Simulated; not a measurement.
# Phonons of YAs (Fm-3m) against volume, part 2 of 2

Does YAs (Fm-3m) expand much on heating, by its phonons?

DFT PBEsol, scalar-relativistic, plane waves, PAW; PAW set soft_1.

So far, highest frequency on the path or at a solved wavevector (cm⁻¹): step 2 (phonons on a q mesh) 228.

The database entry behind the starting cell differs from later determinations by our own check (about 0.4 % long), so it need not match the best structure at ambient conditions.

**4. Phonons at the other volume, volume ratio 0.97**

The phonons are repeated at this volume on the same k and q meshes.

The input, input.yaml:

```yaml
crystal:
  lattice:
    - [0.0, 2.8450483578, 2.8450483578]
    - [2.8450483578, 0.0, 2.8450483578]
    - [2.8450483578, 2.8450483578, 0.0]
  atoms:
    - { symbol: "Y", position: [0.5, 0.5, 0.5] }
    - { symbol: As, position: [0.0, 0.0, 0.0] }
kpoints:
  mp_grid: { grid: [12, 12, 12] }
hamiltonian:
  xc: pbesol
  pseudopotentials: { kind: paw, paw: { folder: soft_1 }, xc_functional: pbe }
scf:
  occupations: { method: methfessel_paxton, width: 0.2 }
output:
  eigenvalues: true
phonons:
  method: dfpt
  qmesh: [4, 4, 4]
  temperatures: { t_max: 1000, t_step: 50 }
  qpath:
    path:
      - [[0.0, 0.0, 0.0], [0.5, 0.0, 0.5], [0.625, 0.25, 0.625]]
      - [[0.375, 0.375, 0.75], [0.0, 0.0, 0.0], [0.5, 0.5, 0.5], [0.5, 0.25, 0.75], [0.5, 0.0, 0.5]]
    npoints: 10
```

Launch:

```sh
$ dft run input.yaml --threads 4 --pin off --max-ram 10240MiB --backend cpu --events-out ev --progress --plain --runs-dir out
```

Numbers of over 12 decimals in the logs are rounded to 6 here.

What it wrote:

```text
[...]
Crystal: 2 atoms, lattice volume = 46.057 Å³
Basis set: ecut = 420 eV, 893 PW (Γ), exchange–correlation on 54×54×54 points (8 copies of the dense FFT grid, shifted against one another)
Bands: 17, of which v1, the nominal top of the filled ones, is band 13 counted from 1 (12 counted from 0)
Symmetry: 48 space group operations
k-points: 72 of 1728
[...]
SCF iter   1: F=—  HF=-8611.479342 eV  |F-HF|=—  |Δ(HF+E_count)|=         —  Δρ=3.62e-2  dr2=5.45e-1  ethr=3.10e-3  ⟨swp⟩=5.2  Hψ=5482  notcnv=0
[...]
SCF iter  10: F=-8611.298036 eV  HF=-8611.298036 eV  |F-HF|=3.64e-12  |Δ(HF+E_count)|=  2.55e-11  S|Δr|=    0.00e0  Δρ=6.30e-8  dr2=1.52e-12  ethr=1.00e-12  ⟨swp⟩=5.8  Hψ=5335  notcnv=0
SCF 1 converged in 10 iterations: F = -8611.298036 eV  dr2 = 1.52e-12
[...]
SCF iter   5: F=-8611.298036 eV  HF=-8611.298036 eV  |F-HF|=0.00e0  |Δ(HF+E_count)|=  5.46e-12  S|Δr|=    0.00e0  Δρ=3.39e-8  dr2=6.50e-13  ethr=1.00e-12  ⟨swp⟩=3.1  Hψ=2643  notcnv=0
SCF 2 converged in 5 iterations: F = -8611.298036 eV  dr2 = 6.50e-13
[...]
NSCF: frozen V_eff on 72 k-points
[...]
SCF converged after 10 iterations
[...]
Free energy (F): -8611.298036 eV
[...]
Internal energy: -8611.298122 eV  (E = F + TS)
E sigma→0 (E₀):  -8611.298057 eV
Entropy (-TS):   0.000086 eV (0.043 meV/atom)
Fermi energy:    11.034326 eV
[...]
--- Band table (eV; the first three rows and the last of 72) ---
  k-point 0: bands = [... 9 lower, -0.1344, 11.6253, 11.6253, 11.6253, 12.4140, 12.4140, 12.4140, 13.2837]
  k-point 1: bands = [... 9 lower, -0.0472, 10.8318, 11.1292, 11.1292, 12.5911, 12.5911, 12.7322, 13.8500]
  k-point 2: bands = [... 9 lower, 0.2012, 9.6166, 10.3966, 10.3966, 12.9267, 12.9267, 12.9606, 14.9737]
  k-point 71: bands = [... 9 lower, 1.1759, 8.5861, 8.5861, 8.6420, 13.9143, 13.9143, 15.1093, 15.8058]
[...]
ASR residual: 1.691e-5 → 0.000e0 eV/Å²; symmetrization residual: 3.427e-6 eV/Å²
  ASR residual per site (eV/Å²): 1.69e-5 1.78e-6
  Γ frequencies (cm⁻¹): 0.00 0.00 0.00 200.01 200.01 200.01
--- Phonons (arbitrary-q DFPT): 8 irreducible q on the 4×4×4 mesh ---
[...]
interpolated dispersion: 62 rows × 6 modes
[...]
```

The job ended after 4.3 min (4 threads of Arm Neoverse V2, shared host; peak memory 3 GiB).

Numbers from this step:

```
sum-rule residual before enforcement                    : 1.69e-5 eV/Å²
highest frequency on the path or at a solved wavevector : 235.4 cm⁻¹
mean frequency                                          : 162.2 cm⁻¹
Debye temperature (second moment)                       : 313 K
logarithmic mean frequency                              : 154.3 cm⁻¹
highest optical mode at the zone centre (no LO-TO term) : 200.0 cm⁻¹
lowest optical zone-centre mode                         : 200.0 cm⁻¹
lowest mode on the q mesh (acoustic modes at Γ apart)   : 65.68 cm⁻¹
zero-point energy per atom                              : 30.16 meV
heat capacity at 300 K                                  : 23.64 J/(mol atoms K)
vibrational entropy at 300 K                            : 33.13 J/(mol atoms K)
```

Frequencies (cm⁻¹) solved at each irreducible wavevector; negative means imaginary. Frequencies by wavevector, by row:

```
q in reciprocal lattice units  star  mode 1  mode 2  mode 3  mode 4  mode 5  mode 6
                        0 0 0     1       0       0       0     200     200     200
                     0 0 0.25     8    88.2    88.2   120.9   193.7   193.7   232.4
                     0 0 -0.5     4   143.8   143.8   169.2   169.2   199.2   213.9
                  0 0.25 0.25     6    65.7    65.7   154.5   197.4   203.4   203.4
                  0 0.25 -0.5    24   117.6   128.8   147.5   188.9   201.9   215.5
                 0 0.25 -0.25    12    90.5     141   174.8   182.1   202.2   210.5
                  0 -0.5 -0.5     3    95.2    95.2   120.8   193.2   193.2   215.4
              0.25 -0.5 -0.25     6     110     110   173.5   183.8   211.7   211.7
```

The highest optical mode at the zone centre (no LO-TO term) is 200.0 cm⁻¹, +11.5 cm⁻¹ against the base run.

**5. Relaxing at another volume, volume ratio 1.03**

The volume is scaled by 1.03 and held; symmetry leaves nothing to relax, so this is a single point. The modes can then be followed against volume.

input.yaml, the sections that differ from step 4:

```yaml
crystal:
  lattice:
    - [0.0, 2.9025395716, 2.9025395716]
    - [2.9025395716, 0.0, 2.9025395716]
    - [2.9025395716, 2.9025395716, 0.0]
  atoms:
    - { symbol: "Y", position: [0.5, 0.5, 0.5] }
    - { symbol: As, position: [0.0, 0.0, 0.0] }
output:
  forces: true
  stress: true
  eigenvalues: true
# kpoints, hamiltonian, scf: as in step 4
# phonons: removed
```

What it wrote:

```text
[...]
Crystal: 2 atoms, lattice volume = 48.906 Å³
Basis set: ecut = 420 eV, 941 PW (Γ), exchange–correlation on 60×60×60 points (8 copies of the dense FFT grid, shifted against one another)
Bands: 17, of which v1, the nominal top of the filled ones, is band 13 counted from 1 (12 counted from 0)
Symmetry: 48 space group operations
[...]
k-points: 72 of 1728
[...]
--- Band table (eV; the first three rows and the last of 72) ---
  k-point 0: bands = [... 9 lower, -0.7095, 10.7554, 10.7554, 10.7554, 11.6271, 11.6271, 11.6271, 12.4094]
  k-point 1: bands = [... 9 lower, -0.6322, 10.0074, 10.3107, 10.3107, 11.7878, 11.7878, 11.8954, 12.9232]
  k-point 2: bands = [... 9 lower, -0.4121, 8.8423, 9.6323, 9.6323, 12.0929, 12.1004, 12.1004, 13.9635]
  k-point 71: bands = [... 9 lower, 0.4868, 7.8613, 7.8613, 7.9428, 13.0040, 13.0040, 14.0380, 14.7257]
[key lines of the parts left out:]
SCF converged after 7 iterations
Free energy (F): -8611.299143 eV
Fermi energy:    10.268967 eV
P = ⅓ Tr σ = -2.2982 GPa (-22.982 kbar)
```

Wall time 0.87 s (4 threads); peak memory 0.38 GiB; 2.9 s of CPU time.

This step gave:

```yaml
pressure: -2.298 GPa
volume_per_atom: 24.45 Å³
```

The run ends at a pressure of -2.30 GPa.

**6. Phonons at the other volume, volume ratio 1.03**

The phonons are repeated at this volume on the same k and q meshes.

Changes to input.yaml since step 5:

```diff
@@ -16,4 +16,11 @@
 output:
-  forces: true
-  stress: true
   eigenvalues: true
+phonons:
+  method: dfpt
+  qmesh: [4, 4, 4]
+  temperatures: { t_max: 1000, t_step: 50 }
+  qpath:
+    path:
+      - [[0.0, 0.0, 0.0], [0.5, 0.0, 0.5], [0.625, 0.25, 0.625]]
+      - [[0.375, 0.375, 0.75], [0.0, 0.0, 0.0], [0.5, 0.5, 0.5], [0.5, 0.25, 0.75], [0.5, 0.0, 0.5]]
+    npoints: 10
```

What it wrote:

```text
[...]
Crystal: 2 atoms, lattice volume = 48.906 Å³
Basis set: ecut = 420 eV, 941 PW (Γ), exchange–correlation on 60×60×60 points (8 copies of the dense FFT grid, shifted against one another)
Bands: 17, of which v1, the nominal top of the filled ones, is band 13 counted from 1 (12 counted from 0)
Symmetry: 48 space group operations
k-points: 72 of 1728
[...]
k-point 71: bands = [... 9 lower, 0.4869, 7.8613, 7.8613, 7.9428, 13.0040, 13.0040, 14.0380, 14.7256]
[...]
ASR residual: 5.003e-5 → 0.000e0 eV/Å²; symmetrization residual: 1.168e-5 eV/Å²
  ASR residual per site (eV/Å²): 2.03e-5 5.00e-5
  Γ frequencies (cm⁻¹): 0.00 0.00 0.00 177.32 177.32 177.32
--- Phonons (arbitrary-q DFPT): 8 irreducible q on the 4×4×4 mesh ---
[...]
interpolated dispersion: 62 rows × 6 modes
[...]
[key lines of the parts left out:]
SCF converged after 10 iterations
Free energy (F): -8611.299143 eV
Fermi energy:    10.268974 eV
```

Wall time 4.4 min (4 threads); peak memory 3.2 GiB.

This step gave:

| Property | Result |
| --- | --- |
| sum-rule residual before enforcement | 5.00e-5 eV/Å² |
| highest frequency on the path or at a solved wavevector | 220.3 cm⁻¹ |
| mean frequency | 147.7 cm⁻¹ |
| Debye temperature (second moment) | 284 K |
| logarithmic mean frequency | 141.2 cm⁻¹ |
| highest optical mode at the zone centre (no LO-TO term) | 177.3 cm⁻¹ |
| lowest optical zone-centre mode | 177.3 cm⁻¹ |
| lowest mode on the q mesh (acoustic modes at Γ apart) | 65.18 cm⁻¹ |
| zero-point energy per atom | 27.46 meV |
| heat capacity at 300 K | 23.86 J/(mol atoms K) |
| vibrational entropy at 300 K | 35.21 J/(mol atoms K) |

The highest optical mode at the zone centre (no LO-TO term) is 177.3 cm⁻¹, -11.2 cm⁻¹ against the base run.

**7. Grüneisen parameters**

The Grüneisen parameter of a mode is minus the logarithmic change of its frequency with volume, −d ln ω / d ln V; weighted by heat capacity it gives the expansion.

This step gave:

```
bulk modulus : 82.8 GPa
```

The phonon branches at the labelled points (cm⁻¹):

```
    point  branch 1  branch 2  branch 3  branch 4  branch 5  branch 6
        Γ         0         0         0       188       188       188
  halfway        66        66       145       191       191       192
        X        94        94       120       180       180       202
  halfway       102       108       119       180       189       202
        U       114       120       138       175       200       201
jump to K       114       120       138       175       200       201
  halfway        75       106       140       176       196       212
        Γ         0         0         0       188       188       188
  halfway        83        83       117       183       183       224
        L       135       135       161       161       192       206
  halfway       124       128       161       169       197       200
        W       109       109       165       176       199       199
  halfway       100       117       126       184       189       201
        X        94        94       120       180       180       202
```

The same for volume x 0.97:

```
point  branch 1  branch 2  branch 3  branch 4  branch 5  branch 6
    Γ         0         0         0       200       200       200
    X        95        95       121       193       193       215
    U       114       125       142       187       212       214
    K       114       125       142       187       212       214
    Γ         0         0         0       200       200       200
    L       144       144       169       169       199       214
    W       110       110       174       184       212       212
    X        95        95       121       193       193       215
```

The same for volume x 1.03:

```
point  branch 1  branch 2  branch 3  branch 4  branch 5  branch 6
    Γ         0         0         0       177       177       177
    X        93        93       119       168       168       189
    U       113       116       134       164       188       190
    K       113       116       134       164       188       190
    Γ         0         0         0       177       177       177
    L       126       126       154       154       186       199
    W       108       108       156       169       186       186
    X        93        93       119       168       168       189
```

The first set of phonon branches as a text plot (rows in cm⁻¹):

```
    230 |                                    **
    221 |                                  **  *
    211 |                       ****      *     **
    201 |   ***     *************   *    *        ***************
    191 |***********   **   ***  **********      ****       ***
    181 |       **********   **  ****      ***  *          ******
    172 |                 ***  **             **      *****
    162 |       *           ****                ************
    152 |        *         *                  *
    142 |      *  **      * *   *                           *
    132 |                * * **              *  *******      *
    123 |    **     ***** *    *               *     ****     ***
    113 |              *****     *          * *         *******
    103 |              *    *   *                          *** *
     93 |   *     *****      **  ***       * *                ***
     83 |        *             *            *
     74 |       *               * **      **
     64 |  *   *                 *  *
     54 |    **                   **     **
     44 |   *                       *
     34 | **                        **   *
     25 |                            *  *
     15 | *                          *  *
      5 |*                            **
         Γ           X  U|K            Γ         L        W     X
```

Mode Grueneisen parameter -dln(w)/dln(V), modes matched by rank; at Γ the acoustic branches take the value of a neighbouring point of the path. The mode Grüneisen parameters at the labelled points ():

```
    point  branch 1  branch 2  branch 3  branch 4  branch 5  branch 6
        Γ      0.10      0.10      1.97      2.01      2.01      2.01
  halfway      0.13      0.13      2.16      1.63      2.13      1.49
        X      0.41      0.41      0.21      2.36      2.36      2.16
  halfway      0.69      0.58      0.24      2.29      2.14      2.17
        U      0.26      1.20      0.87      2.11      2.02      1.94
jump to K      0.26      1.20      0.87      2.11      2.02      1.94
  halfway     -0.02      2.39      1.51      1.74      2.02      1.12
        Γ      0.00      2.12      1.31      2.01      2.01      2.01
  halfway      1.86      1.86      1.11      1.92      1.92      1.17
        L      2.21      2.21      1.59      1.59      1.14      1.17
  halfway      1.13      1.34      1.60      1.67      1.62      1.77
        W      0.26      0.26      1.75      1.39      2.13      2.13
  halfway      0.28      0.24      1.11      1.99      2.21      2.16
        X      0.41      0.41      0.21      2.36      2.36      2.16
```

The mode Grüneisen parameters as a text plot (rows in , shown from 0.0 to 2.4 only):

```
   2.31 |        *******         *                             **
   2.21 |       **     **         ***            **          ***
   2.11 |    ***  ********* ***      ***        * **     ****** *
   2.02 |****** *       * ***  ************   **
   1.92 | *      *       ***      ** *  *  ***     **  **    *
   1.82 |                  *     *         ** *
   1.72 |                       *       ***    *    ******* *
   1.62 |  *   *            ****    *           ********   *
   1.52 |      *           *   **         *    *  ****  *  *
   1.43 |   *                **  ***           *    **   **
   1.33 |                         ******   *       ** *     *
   1.23 |                 *      *                **         *
   1.13 |    **                **           *******   *
   1.03 |       **         ****           **  *        *
   0.93 |               **              **
   0.84 |                **                            *      *
   0.74 |              **                               *
   0.64 |         **                                    *      *
   0.54 |              *
   0.44 |            **  *                                      *
   0.34 |         ***                                    *    **
   0.25 |       **   **** ***                            ***** **
   0.15 |**    *             **
   0.05 |  ****                *    ****
         Γ           X  U|K            Γ         L        W     X
```

(dS/dlnV)/C_V. Thermodynamic Grueneisen parameter against temperature:

```
temperature (K)  thermodynamic Grueneisen parameter
             50                                1.23
            100                                1.40
            150                                1.44
            200                                1.45
            250                                1.46
            300                                1.46
            350                                1.47
            400                                1.47
            450                                1.47
            500                                1.47
            550                                1.47
            600                                1.47
            650                                1.47
            700                                1.47
            750                                1.47
            800                                1.47
            850                                1.47
            900                                1.47
            950                                1.47
           1000                                1.47
```

Gamma C_V/(B V) at the static volume. Volume expansion against temperature:

```
temperature (K)  volume expansion (1e-6/K)
             50                       7.16
            100                       19.7
            150                       25.1
            200                       27.5
            250                       28.7
            300                       29.3
            350                       29.8
            400                       30.0
            450                       30.2
            500                       30.4
            550                       30.5
            600                       30.6
            650                       30.6
            700                       30.7
            750                       30.7
            800                       30.7
            850                       30.8
            900                       30.8
            950                       30.8
           1000                       30.8
```

**8. What came out**

```json
{
 "bulk modulus": "82.8 GPa",
 "thermodynamic Grüneisen parameter at 300 K": "1.462",
 "volume expansion at 300 K, estimated": "29.33 × 10⁻⁶ K⁻¹"
}
```

What this shows: By this estimate the volume grows by 29.3 × 10⁻⁶ per kelvin at 300 K. The highest optical mode at Γ goes from 200 to 177 cm⁻¹ as the cell grows, a Grüneisen parameter of 2.01. Mode parameters on the path run from -0.03 to 2.4, with a median of 1.7. Branches are matched by rank, so values near crossings are rough. The expansion is the Grüneisen estimate at the static volume, with the static bulk modulus. With no gap, or one that is small against the smearing, the frequencies hang on the k mesh and the smearing, most of all near Kohn anomalies. The PAW files were made for PBE and serve the other functionals too.

[Logs are printed without paths, hosts, clocks, repeated set-up lines and the standing remarks that a program may print on its own settings, such as how far it seeks lower states.]

[Hosts, paths, dates, database ids (printed as entryN), source tags and the programs' standing remarks are cut or masked in the printed files.]
